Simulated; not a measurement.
## TiC (Fm-3m): energy less the reference against volume, fitted and tested on a withheld row

The database entry behind the starting cell differs from later determinations by our own check (0.1 to 0.3 % short, probably kX units), so it need not match the best structure at ambient conditions.

System: TiC (Fm-3m), 1 C and 1 Ti in the cell. From the study “TiC (Fm-3m): zone-centre modes under pressure”.

Method: DFT LDA, scalar-relativistic, plane waves, PAW; PAW set soft_1. Settings shared by all rows: cutoff 420 eV. The PAW files were made for PBE; the program adapts parts of them to the functional of the run, but their partial waves stay those of PBE, an approximation that was not tested in this session. Only the zone centre was solved, so an instability at another wavevector cannot show here.

Each row is one cell with its response, relaxed at fixed volume as far as symmetry leaves anything free; energies are extrapolated to zero smearing, and E0 is that at rest; shape and atoms are relaxed in each cell where symmetry leaves them free; all runs use 16×16×16 k points and Methfessel-Paxton smearing of 0.2 eV.

Results; the value marked ? is withheld:

| volume (Å³/atom) | energy less the reference (meV/atom) |
| --- | --- |
| 8.7023 | 101.3 |
| 8.8957 | 62.5 |
| 9.0891 | ? |
| 9.2825 | 14.5 |
| 9.4758 | 3.5 |
| 9.5725 | 0.9 |
| 9.6692 | 0.0 |
| 9.8626 | 3.3 |
| 10.056 | 12.8 |
| 10.249 | 27.8 |

**Question.** What energy less the reference should the row at volume = 9.0891 Å³/atom hold? Fit a suitable law to the other rows.

**Law.** Energy against volume follows the Birch–Murnaghan form, which is a polynomial in the Eulerian strain: third order, a cubic in t = (V/9.5725)^(−2/3) − 1. In symbols, E = c0 + c1 t + c2 t² + c3 t³, with energy less the reference in meV/atom.

**Fit.** Least squares on 9 rows gives c0 = 0.8606, c1 = 257.495, c2 = 19399.9 and c3 = 246.085.

| volume (Å³/atom) | t | computed | fit | computed − fit |
| --- | --- | --- | --- | --- |
| 8.7023 | 0.0656 | 101.3 | 101.31 | -0.01 |
| 8.8957 | 0.050099 | 62.5 | 62.48 | 0.02 |
| 9.2825 | 0.020721 | 14.5 | 14.53 | -0.03 |
| 9.4758 | 0.0067918 | 3.5 | 3.50 | 0.00 |
| 9.5725 | 0 | 0.9 | 0.86 | 0.04 |
| 9.6692 | -0.0066784 | 0.0 | 0.01 | -0.01 |
| 9.8626 | -0.019707 | 3.3 | 3.32 | -0.02 |
| 10.056 | -0.032316 | 12.8 | 12.79 | 0.01 |
| 10.249 | -0.044503 | 27.8 | 27.80 | 0.00 |

The slope vanishes at t = -0.006637, so the minimum lies at V = 9.5725 × (1 + t)^(−3/2) = 9.669 Å³/atom. There B = V d²E/dV² = (4/9)(1 + t)² (d²E/dt²) / V = 282 GPa.

**Prediction.** At volume = 9.0891 Å³/atom, t = 0.035149, so the law predicts 33.89 meV/atom. The computed value is 33.9 meV/atom, within one unit of its last digit of the prediction. The row lies between fitted rows, so this is an interpolation. The miss is of the size of the rounding of the printed values.

Wall times in the study that this comes from, which may hold more runs than are used here (LDA, TiC, 2 atoms, cutoff 420 eV), all on 4 threads of AMD EPYC 7B13 (Zen 3), shared host:

| run | k-mesh | runs | wall time |
| --- | --- | --- | --- |
| cell relaxation | 8×8×8 | 1 | 1.1 s |
| cell relaxation | 16×16×16 | 2 | 1.4 to 1.6 s each |
| DFPT phonons | 16×16×16 | 10 | 4.9 to 6 s each |
| SCF | 16×16×16 | 9 | 0.62 to 0.75 s each |

[Hosts, paths, dates, database ids (printed as entryN), source tags and the programs' standing remarks are cut or masked in the printed files.]
